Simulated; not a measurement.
# Li_Sb in Li5SbO5 (C2/m), charge −2, part 2 of 2

One charge state (−2) of a antisite in Li5SbO5 (C2/m), run in a cell of 88 host atoms with 1 Sb taken out and 1 Li put in.

Plane-wave PAW DFT, PBEsol; relaxation and single points of a defect supercell at fixed charge in a uniform background.

So far. Step 2 (Relaxing the atoms, PBEsol): After 80 cycles the residual stands at 1.0, against 3.1 at cycle 41 and a least value of 0.14. The cap of 80 cycles in the input ended the loop.

## (4) Single point on the relaxed structure

Level of this step: plane-wave PAW DFT, PBEsol; single point of a charged defect supercell on the structure relaxed with PBEsol.

Defect states can disperse in a cell of this size, so the energy is taken again at a 2×2×2 shifted mesh, on the relaxed structure. This run also reports how far each state near the gap is spread.

The sampling is now a 2×2×2 shifted mesh.

Input file qm2.point/input.yaml:

```yaml
crystal:
  checkpoint: "../qm2.relax_smeared.run"
  host: checkpoint
total_charge: -2
basis:
  ecutwfc: 420
  xc_grid: 2
hamiltonian:
  xc: pbesol
kpoints:
  mp_grid: { grid: [2, 2, 2], shift: [0.5, 0.5, 0.5] }
scf:
  occupations: { method: fermi_dirac, width: 0.01 }
  max_iter: 80
output:
  forces: true
  eigenvalues: true
  charged_corrections:
    epsilon: [3.28, 3.42, 3.24]
    static_epsilon: [[14.06, 0.0, 0.71], [0.0, 11.71, 0.0], [0.71, 0.0, 10.3]]
    defect_position: [0.5, 0.5, 0.5]
  eigenstates: { localisation: true }
  populations: true
checkpoint:
  read: "../qm2.relax_smeared.run"
  write: "../qm2.point.run"
  compress: false
  write_wavefunctions: false
  write_every: 100000
```

The run is started by

```
$ dft run input.yaml --threads 4 --pin off --max-ram 7536MiB --backend cpu --events-out ev --progress --plain --runs-dir out
```

Numbers of over 12 decimals in the logs are rounded to 6 here.

What it wrote:

```text
[...]
crystal.checkpoint: the structure is that of <dir>, a `relax` run, at its step 10: its result, under pbesol at a charge of -2 e; 88 atoms read, 0 with a starting moment; crystal.structure_sha256 for this input is
[...]
Crystal: 88 atoms, lattice volume = 855.080 Å³
Basis set: ecut = 420 eV, 16739 PW (Γ), exchange–correlation on 144×144×160 points (8 copies of the dense FFT grid, shifted against one another)
Bands: 323, of which v1, the nominal top of the filled ones, is band 235 counted from 1 (234 counted from 0)
Symmetry: 1 space group operations
[...]
k-points: 4 of 8 (time reversal used)
[...]
Stability of the state it starts from, as read at its close in the unpolarized treatment: not read negative (Ritz values of 1 − χ₀K, real part plus size of imaginary part, from 1.5 to 2.5, by its mixing steps under no symmetry)
[...]
SCF iter  25: F=-75662.072364 eV  HF=-75662.072364 eV  |F-HF|=4.09e-8  |Δ(HF+E_count)|=   1.89e-8  Δρ=2.95e-6  dr2=7.40e-8  ethr=2.13e-11  ⟨swp⟩=16.2  Hψ=7844  notcnv=0
SCF 1 converged in 25 iterations: F = -75662.072364 eV  dr2 = 7.40e-8
[...]
SCF converged after 25 iterations
Free energy (F): -75662.072364 eV
[...]
Internal energy: -75662.049259 eV  (E = F + TS)
E sigma→0 (E₀):  -75662.060811 eV
Entropy (-TS):   -0.023105 eV (-0.263 meV/atom)
Fermi energy:    4.955129 eV
[...]
--- Forces (eV/Å), atoms counted from 1 ---
  atom   1  Li    -0.00080371    -0.00026135     0.01828387
  atom   2  Li     0.00447605     0.00374203     0.01103887
  atom   3  Li    -0.00346590     0.00029594     0.01230614
  [... 5 atoms left out ...]
  atom   9  O     -0.03727912     0.00245510    -0.03894430
  [... 12 atoms left out ...]
  atom  22  O     -0.02364247     0.00149574    -0.01767601
  [... 18 atoms left out ...]
  atom  41  O     -0.00130515     0.02105709    -0.00135413
  [... 21 atoms left out ...]
  atom  63  O      0.00112737    -0.02135722     0.00104434
  [... 9 atoms left out ...]
  atom  73  O      0.02356419    -0.00113685     0.01773935
  [... 5 atoms left out ...]
  atom  79  Li    -0.01712362     0.00146268    -0.00641419
  [... 1 atom left out ...]
  atom  81  Li     0.00351287    -0.00063519    -0.01185260
  [... 1 atom left out ...]
  atom  83  Li    -0.00002223    -0.00002484    -0.00010291
  [... 3 atoms left out ...]
  atom  87  O      0.03756306    -0.00240788     0.03882887
  [... 1 atom left out ...]
  max |Σ_I F_I| component: 1.10e-5 eV/Å
--- Charged-cell corrections in eV (Makov–Payne, q = -2.000 e, ε = [3.280, 3.420, 3.240] of the electrons, [[14.060, 0.000, 0.710], [0.000, 11.710, 0.000], [0.710, 0.000, 10.300]] with the ions) ---
[...]
F Makov-Payne    = n/a  (the rows are of the electrons' constant alone; dft place-levels tells what screens the charge)
[...]
--- Band table (eV) ---
[...]
[... further k-points left out ...]
--- Löwdin populations: 88 sites ---
  site symbol       q [e]
     0     Li      2.2657
     1     Li      2.2513
     2     Li      2.2696
  [... 5 atoms left out ...]
     8      O      7.1095
  [... 12 atoms left out ...]
    21      O      7.1225
  [... 18 atoms left out ...]
    40      O      6.9800
  [... 21 atoms left out ...]
    62      O      6.9800
  [... 9 atoms left out ...]
    72      O      7.1225
  [... 5 atoms left out ...]
    78     Li      2.2548
  [... 1 atom left out ...]
    80     Li      2.2696
  [... 1 atom left out ...]
    82     Li      2.2767
  [... 3 atoms left out ...]
    86      O      7.1095
  [... 1 atom left out ...]
  spilling = 0.009881 (of n_electrons = 470.000000)
```

Elapsed: 2.6 min, on 4 threads of Arm Neoverse V2, shared host; peak memory 5 GiB.

Under PBEsol at a 2×2×2 shifted mesh the largest force component on this structure is 0.06 eV/Å.

States next to the filling edge at the first k-point, on the run's own zero (eigenstates.tsv). The participation number counts the atoms that a state is spread over, of 88; bands count from 0.

```
spin  band  energy (eV)  occupation  participation  largest share on  share
both   230        4.692        2.00           10.3                O9   0.16
both   231        4.799        2.00            9.4               O22   0.16
both   232        4.860        2.00           13.8               O41   0.12
both   233        4.919        1.95            8.4               O22   0.17
both   234        4.947        1.37           10.4               O22   0.16
both   235        4.950        1.26           12.1               O41   0.13
both   236        8.072        0.00           41.6              Sb28   0.06
both   237        8.430        0.00           33.0               Sb6   0.08
both   238        8.612        0.00           29.9              Sb39   0.08
both   239        9.520        0.00           36.2              Li46   0.07
both   240        9.584        0.00           28.5               Li2   0.09
```

Valence electrons by atom (Löwdin), nearest atoms first, with the excess over far atoms of the same element, which can also hold differences between inequivalent host sites (the log counts sites from 0):

```csv
atom,distance from the centre (Å),electrons,excess
Li83,0.01,2.277,0.014
O22,2.06,7.122,0.087
O41,2.07,6.980,-0.056
O63,2.07,6.980,-0.056
O73,2.07,7.123,0.087
O9,2.11,7.110,0.074
O87,2.12,7.110,0.074
Li3,2.62,2.270,0.007
```

## (5) What came out

| Quantity | Value |
| --- | --- |
| charge | −2 |
| total moment | none, the run has no spin polarisation |
| energy over the lowest state of this charge, uncorrected | 0.35 eV |
| energy gained in the first finished relaxation of this state as set up | 3.16 eV, from the randomly displaced start |
| largest displacement from the ideal sites | 0.27 Å |
| neighbours of Li83 | O 2.07, O 2.07, O 2.07, O 2.07, O 2.12, O 2.12 Å |
| move of Li83 off its site | 0.00 Å |
| states at the filling edge | filled in part |

What this shows: At charge −2 the cell relaxes by 3.16 eV from its start (a figure that depends in part on that start) in its first finished relaxation; after the last one (PBEsol) atoms stand up to 0.27 Å from the ideal sites. Another run of this charge, with another spin or start, lies 0.35 eV lower under PBEsol at a 2×2×2 shifted mesh, so this is not the ground state. The energy fell by 3.158 eV from the randomly displaced start; against the sites as typed, Li79 ends farthest off, by 0.27 Å, once the mean shift is taken out. Under PBEsol at a 2×2×2 shifted mesh, some levels at the filling edge are filled in part, under a smearing of 0.01 eV. Fixed occupations did not converge here, and a width of 0.01 eV did. Limits: the images are only 8.1 Å apart; PBEsol makes the gap too small and tends to spread out bound carriers; spin–orbit coupling, which can matter with heavy atoms, is left out.

[Logs are printed without paths, hosts, clocks, repeated set-up lines and the standing remarks that a program may print on its own settings, such as how far it seeks lower states.]

[Hosts, paths, dates, database ids (printed as entryN), source tags and the programs' standing remarks are cut or masked in the printed files.]

[A defect's name tells the site on which it was built; relaxed atoms can leave that site.]

[For some hosts the program warned that the k-mesh of the response run may be too coarse for force constants and the static dielectric constant; such warnings are not shown here.]
